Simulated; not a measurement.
# The hydrogen on a lattice site H_Br in Na3BrO (Pm-3m) at charge +1, part 2 of 2

One charge state (+1) of a hydrogen on a lattice site in Na3BrO (Pm-3m), run in a cell of 60 host atoms with 1 Br taken out and 1 H put in.

Plane-wave PAW DFT, PBEsol; relaxation and single points of a defect supercell at fixed charge in a uniform background.

So far: The structure; Relaxation, PBEsol.

### 3. Single point

Level of this step: plane-wave PAW DFT, PBEsol; single point of a charged defect supercell on the structure relaxed with PBEsol.

The relaxed structure is kept and the sampling changed to a 2×2×2 shifted mesh. This run also reports how far each state near the gap is spread, and the spin density at the nuclei.

The sampling is now a 2×2×2 shifted mesh.

The input, qp1_M1.point/input.yaml:

```yaml
crystal:
  checkpoint: "../qp1_M1.relax.run"
  host: checkpoint
total_charge: 1
basis:
  ecutwfc: 420
  xc_grid: 2
hamiltonian:
  xc: pbesol
kpoints:
  mp_grid: { grid: [2, 2, 2], shift: [0.5, 0.5, 0.5] }
magnetization:
  spin_polarized: true
  initial_magnetization: 1
  spin_locking: { lock_magnetization: hard }
scf:
  occupations: { method: fermi_dirac, width: 0.01 }
  max_iter: 60
output:
  forces: true
  eigenvalues: true
  charged_corrections:
    epsilon: 3.26
    static_epsilon: 9.4
    defect_position: [0.666667, 0.666667, 0.5]
  eigenstates: { localisation: true }
  populations: true
  efg: {}
checkpoint:
  read: "../qp1_M1.relax.run"
  write: "../qp1_M1.point.run"
  compress: false
  write_wavefunctions: false
  write_every: 100000
```

Launch:

```sh
$ dft run input.yaml --threads 4 --pin off --max-ram 7536MiB --backend cpu --events-out ev --progress --plain --runs-dir out
```

Numbers of over 12 decimals in the logs are rounded to 6 here.

Output:

```text
[...]
crystal.checkpoint: the structure is that of <dir>, a `relax` run, at its step 16: its result, under pbesol at a charge of 1 e; 60 atoms read, 0 with a starting moment; crystal.structure_sha256 for this input is
[...]
Crystal: 60 atoms, lattice volume = 1124.429 Å³
Basis set: ecut = 420 eV, 22007 PW (Γ), exchange–correlation on 144×180×128 points (8 copies of the dense FFT grid, shifted against one another)
Bands: 297, of which v1, the nominal top of the filled ones, is band 237 counted from 1 (236 counted from 0)
Symmetry: 1 space group operations
[...]
k-points: 4 of 8 (time reversal used)
[...]
Starting moments: Σ|m| = 1 μB on 60 of 60 sites; this step starts from the density that it was given
[...]
SCF iter   1: F=—  HF=-90030.669379 eV  |F-HF|=—  |Δ(HF+E_count)|=         —  Δρ=2.42e-3 (↑8.59e-5 ↓2.42e-3)  dr2=1.36e-1  dr2_m=1.52e-2  M=1.000 μB ∫|m|=1.145 μB  β_m=0.30  ethr=2.60e-5  ⟨swp⟩=5.6  Hψ=13894  notcnv=0
[...]
spin=Collinear: Kerker preconditioning applied to the charge; magnetization (m = ρ↑ − ρ↓) channel mixes plain (no charge-response kernel on spin).
SCF iter   2: F=—  HF=-90030.670188 eV  |F-HF|=—  |Δ(HF+E_count)|=   8.09e-4  Δρ=1.70e-3 (↑4.88e-4 ↓1.70e-3)  dr2=5.75e-2  dr2_m=5.28e-3  M=1.000 μB ∫|m|=1.145 μB  β_m=0.25  ethr=2.60e-5  ⟨swp⟩=2.0  Hψ=2964  notcnv=0
[...]
SCF iter  19: F=-90030.667159 eV  HF=-90030.667159 eV  |F-HF|=4.95e-10  |Δ(HF+E_count)|=    0.00e0  Δρ=2.15e-7 (↑2.04e-7 ↓2.15e-7)  dr2=1.05e-9  dr2_m=2.54e-10  M=1.000 μB ∫|m|=1.138 μB  ethr=1.80e-12  ⟨swp⟩=2.0  Hψ=3844  notcnv=0
SCF 1 converged in 19 iterations: F = -90030.667159 eV  dr2 = 1.05e-9
[...]
SCF converged after 19 iterations
Stability checked in part: among states of this total moment the steps that led to this state did not find it unstable. No probe was made; neither looks for a lower state of another moment (fixed_total_moment; see scf.lower_state_search)
Magnetization: 1.0000 μB (237.0000 up, 236.0000 down)
Absolute magnetization: 1.1393 μB (∫|ρ↑−ρ↓|, with the PAW one-centre terms)
[...]
Per-site moments (μB) at R_I (Å): [(0.00023646, 0.934412), (0.000290716, 0.935937), (0.000424501, 0.933377), [... 57 left out ...]
Free energy (F): -90030.667159 eV
[...]
Internal energy: -90030.659402 eV  (E = F + TS)
E sigma→0 (E₀):  -90030.663280 eV
Entropy (-TS):   -0.007757 eV (-0.129 meV/atom)
Fermi energy:    3.235290 (↑ 4.545145, ↓ 3.235239) eV
[...]
--- Forces (eV/Å), atoms counted from 1 ---
  atom   1  Na     0.00082314     0.00014863    -0.00446546
  atom   2  Na     0.00264161     0.00014015     0.00014674
  [... 21 atoms left out ...]
  atom  24  Na     0.00472291    -0.00845090    -0.01089513
  [... 7 atoms left out ...]
  atom  32  Na     0.00609410     0.01569723     0.01266106
  atom  33  Na     0.00765385    -0.00575599    -0.00184141
  [... 1 atom left out ...]
  atom  35  Na     0.00892223    -0.00207960     0.01048388
  atom  36  Na    -0.01840862    -0.00227640     0.01843918
  [... 11 atoms left out ...]
  atom  48  Na     0.00215824    -0.00487988     0.00121926
  [... 3 atoms left out ...]
  atom  52  Na     0.00016571    -0.00614349    -0.00493060
  atom  53  Na     0.00451191     0.01093366    -0.01130007
  atom  54  Na     0.00135882    -0.01105696     0.00023118
  [... 2 atoms left out ...]
  atom  57  H     -0.00864610     0.00073342     0.00146810
  [... 3 atoms left out ...]
  max |Σ_I F_I| component: 2.92e-4 eV/Å
--- PAW observables at the nuclei: V_zz in 10²¹ V/m², potentials from the cell's mean, atoms counted from 1 ---
  [... 46 lines on atoms farther from the defect left out ...]
  atom  24  Na V_zz =    -4.042222   η = 0.0646   by run symmetry: allowed
            electrostatic potential = -976.248614 V   contact ρ = 5876.857046 e/Å³   contact ρ_s (e/Å³): all electrons -0.031987, valence -0.030925
  [... 14 lines on atoms farther from the defect left out ...]
  atom  32  Na V_zz =    -3.758633   η = 0.1272   by run symmetry: allowed
[...]
atom  33  Na V_zz =    -3.787546   η = 0.1101   by run symmetry: allowed
[...]
atom  35  Na V_zz =    -3.894495   η = 0.0788   by run symmetry: allowed
[...]
atom  36  Na V_zz =    -3.683502   η = 0.1544   by run symmetry: allowed
[...]
atom  48  Na V_zz =    -4.105546   η = 0.0843   by run symmetry: allowed
[...]
atom  52  Na V_zz =    -4.058063   η = 0.0660   by run symmetry: allowed
[...]
atom  53  Na V_zz =    -4.094162   η = 0.0740   by run symmetry: allowed
[...]
atom  54  Na V_zz =    -4.075650   η = 0.0660   by run symmetry: allowed
[...]
atom  57  H  V_zz =    -0.008181   η = 0.4364   by run symmetry: allowed
[...]
--- Charged-cell corrections in eV (Makov–Payne, q = +1.000 e, ε = 3.260 of the electrons, 9.400 with the ions) ---
[...]
E_corr1          = +0.589695  (monopole, q²α_M/2εL)
  F Makov-Payne    = n/a  (the rows are of the electrons' constant alone; dft place-levels tells what screens the charge)
[...]
--- Band table (eV; the first three rows and the last of 8) ---
[...]
[... further k-points left out ...]
--- Löwdin populations: 60 sites ---
  site symbol       q [e]    m [muB]
     0     Na      8.3297    -0.0012
     1     Na      8.3298    -0.0021
  [... 21 atoms left out ...]
    23     Na      8.3267    -0.0046
  [... 7 atoms left out ...]
    31     Na      8.3399    -0.0072
    32     Na      8.3393    -0.0071
  [... 1 atom left out ...]
    34     Na      8.3366    -0.0067
    35     Na      8.3418    -0.0078
  [... 11 atoms left out ...]
    47     Na      8.3259    -0.0020
  [... 3 atoms left out ...]
    51     Na      8.3269    -0.0043
    52     Na      8.3261    -0.0036
    53     Na      8.3257    -0.0035
  [... 2 atoms left out ...]
    56      H      1.3830     0.2400
  [... 3 atoms left out ...]
  spilling = 0.004271 (of n_electrons = 473.000000)
```

The job ended after 3.1 min (4 threads of Intel Xeon 6975P-C (Granite Rapids), shared host; peak memory 6.2 GiB; 11 min of CPU time).

The column dr2 measures how far the density is from self-consistency, as an energy; F and HF (Harris–Foulkes) agree once it is small.

Under PBEsol at a 2×2×2 shifted mesh the largest force component on this structure is 0.02 eV/Å.

States next to the filling edge at the first k-point, on the run's own zero (eigenstates.tsv). The participation number counts the atoms that a state is spread over, of 60; bands count from 0.

```tsv
spin	band	energy (eV)	occupation	participation	largest share on	share
down	230	3.112	1.00	11.1	O14	0.17
down	231	3.123	1.00	13.4	O28	0.15
down	232	3.141	1.00	8.9	O13	0.20
down	233	3.155	1.00	7.2	O29	0.20
down	234	3.195	0.98	11.8	O29	0.15
down	235	3.207	0.95	8.7	O29	0.19
down	236	3.259	0.09	8.5	H57	0.23
down	237	6.116	0.00	56.4	H57	0.03
down	238	6.575	0.00	49.3	H57	0.05
down	239	6.868	0.00	34.2	H57	0.08
down	240	7.259	0.00	38.5	H57	0.07
up	231	3.059	1.00	10.4	O14	0.18
up	232	3.073	1.00	11.0	O28	0.20
up	233	3.087	1.00	10.2	O14	0.18
up	234	3.108	1.00	7.2	O29	0.20
up	235	3.149	1.00	10.9	O29	0.16
up	236	3.156	1.00	8.0	O29	0.20
up	237	6.098	0.00	56.3	H57	0.03
up	238	6.557	0.00	48.9	H57	0.05
up	239	6.851	0.00	34.1	H57	0.08
up	240	7.235	0.00	38.3	H57	0.07
up	241	7.462	0.00	43.7	Na32	0.04
```

Löwdin populations of the atoms near the centre, and their excess over far atoms of the same element, which can also hold differences between inequivalent host sites (the log counts sites from 0):

```tsv
atom	distance from the centre (Å)	electrons	excess
H57	0.87	1.383	-
Na33	3.13	8.339	0.008
Na35	3.14	8.337	0.006
Na32	3.16	8.340	0.009
Na36	3.19	8.342	0.011
Na24	3.19	8.327	-0.004
Na52	3.23	8.327	-0.004
Na53	3.26	8.326	-0.005
```

The largest moments in the atoms' spheres: H57 0.19, O15 0.13, O43 0.13, O44 0.10, O45 0.10, O14 0.04 μB.

Contact couplings A = (2/3) μ0 ge μB gN μN ρs / (2S h), for each element's most abundant magnetic isotope:

```tsv
atom	isotope	distance from the centre (Å)	contact spin density (e/Å³)	A (MHz)
H57	1H	0.87	0.498	329.9
Br42	79Br	4.49	-0.0701	-11.7
Na36	23Na	3.19	-0.0608	-10.7
Br12	79Br	7.84	-0.0616	-10.3
Na32	23Na	3.16	-0.0572	-10.0
Na33	23Na	3.13	-0.0555	-9.7
Br40	79Br	6.40	-0.0546	-9.1
Br41	79Br	6.41	-0.0540	-9.0
Br55	79Br	4.53	-0.0505	-8.4
Na35	23Na	3.14	-0.0468	-8.2
```

From the caveats of place-levels on the PBEsol run of this state at a 2×2×2 shifted mesh, each cut to its opening words:

- charge +1 (1 μB): it parts from the run at its places by a charge that spreads by about 2.9 Å along one vector (2.1 Å or more is wide), by its potential at epsilon 3.26, taken [...]
- charge +1 (1 μB): a band-filling correction moves a carrier to the host's band edge, which changes its energy by -0.174 eV

### 4. Results

| Property | Result |
| --- | --- |
| charge | +1 |
| total moment | 1.00 μB, locked in the input |
| energy gained in the first finished relaxation of this state as set up | 0.27 eV, from the randomly displaced start |
| largest displacement from the ideal sites | 0.88 Å |
| neighbours of H57 | Na 2.53, Na 2.59, Na 2.62, Na 2.72, Na 3.19, Na 3.28 Å |
| move of H57 off its site | 0.88 Å |
| states at the filling edge | filled in part |
| largest moment in an atom's sphere | 0.19 μB on H57 |

What this shows: At charge +1 the cell relaxes by 0.27 eV from its start (a figure that depends in part on that start) in its first finished relaxation; after the last one (PBEsol) atoms stand up to 0.88 Å from the ideal sites. place-levels (PBEsol) holds charge +1 at 1 μB, and puts (+1/0) at 0.00 eV (with band filling) above the valence top, with a gap of 1.94 eV. The energy fell by 0.273 eV from the randomly displaced start; against the sites as typed, H57 ends farthest off, by 0.88 Å, once the mean shift is taken out. H57 ends 0.87 Å from where it was put, so the defect's name tells the start alone. Against a neutral run at the same places, place-levels reads the difference in charge as wide (2.88 Å where it is widest against the cell, wide from 2.11 Å); the carrier so read can be that of either run. Under PBEsol at a 2×2×2 shifted mesh, some levels at the filling edge are filled in part, under a smearing of 0.01 eV. Under PBEsol at a 2×2×2 shifted mesh, the place-levels run that reads this state adds a band-filling term of -0.17 eV, which it does where it finds carriers beyond a band edge of the host. What this leaves open: PBEsol makes the gap too small and tends to spread out bound carriers.

[Logs are printed without paths, hosts, clocks, repeated set-up lines and the standing remarks that a program may print on its own settings, such as how far it seeks lower states.]

[Hosts, paths, dates, database ids (printed as entryN), source tags and the programs' standing remarks are cut or masked in the printed files.]

[A defect's name tells the site on which it was built; relaxed atoms can leave that site.]

[For some hosts the program warned that the k-mesh of the response run may be too coarse for force constants and the static dielectric constant; such warnings are not shown here.]
